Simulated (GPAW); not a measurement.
Bi2Te2Se (R-3m), treated twice.

```
Bi Te Se
1.0
     2.16097    1.24764   10.58557
    -2.16097    1.24764   10.58557
     0.00000   -2.49527   10.58557
Bi Te Se
2 2 1
Direct
  0.60828 0.60828 0.60828
  0.39172 0.39172 0.39172
  0.21960 0.21960 0.21960
  0.78040 0.78040 0.78040
  0.00000 0.00000 0.00000
```

The cell and positions are those that the Materials Project relaxed with its own functionals (PBE, PBE+U or r2SCAN), kept fixed. Spin-orbit coupling is left out unless a run names it.

The first (GPAW, G0W0 on LDA, PAW, 4×4×4 mesh, 94 bands, screening to 39 eV, Godby-Needs plasmon pole) moved the gap on the mesh from 0.34 eV to 0.52 eV.

**Question.** What gap does the second give (GPAW, one-shot HSE06 on LDA, PAW, 4×4×4 mesh, static)?

0.80 eV, that is +0.28 eV from the first. A hybrid holds a fixed share of exchange, and no screening is computed.

Measured cost of this study's runs, whether or not they are used above (GPAW, Bi2Te2Se, 5 atoms, cutoff 450 eV), all on 8 MPI ranks of Intel Xeon Platinum 8259CL at 2.50GHz (Skylake/Cascade Lake), shared host:

| run | level | k-mesh | bands | screening cutoff | frequencies | wall time |
| --- | --- | --- | --- | --- | --- | --- |
| SCF | LDA | 6×6×6 | – | – | – | 47 s |
| states at fixed density | LDA | 4×4×4 | 586 | – | – | 2 min |
| G0W0 | LDA | 4×4×4 | 94 | 39 eV | plasmon pole | 7 min |
| hybrid levels | HSE06 on LDA | 4×4×4 | – | – | – | 12 s |

Each time is that of one step. Some steps read the files of earlier runs, which need not all be listed here.

[Paths, hosts, dates, memory and timing lines, banners, echoed tables and standing remarks are left out of the program output.]

[Logs are printed without paths, hosts, clocks, repeated set-up lines and the standing remarks that a program may print on its own settings, such as how far it seeks lower states.]

[Runs of the session that timed out or met a known fault of the program may be left out.]

[Hosts, paths, dates, database ids (printed as entryN), source tags and the programs' standing remarks are cut or masked in the printed files.]
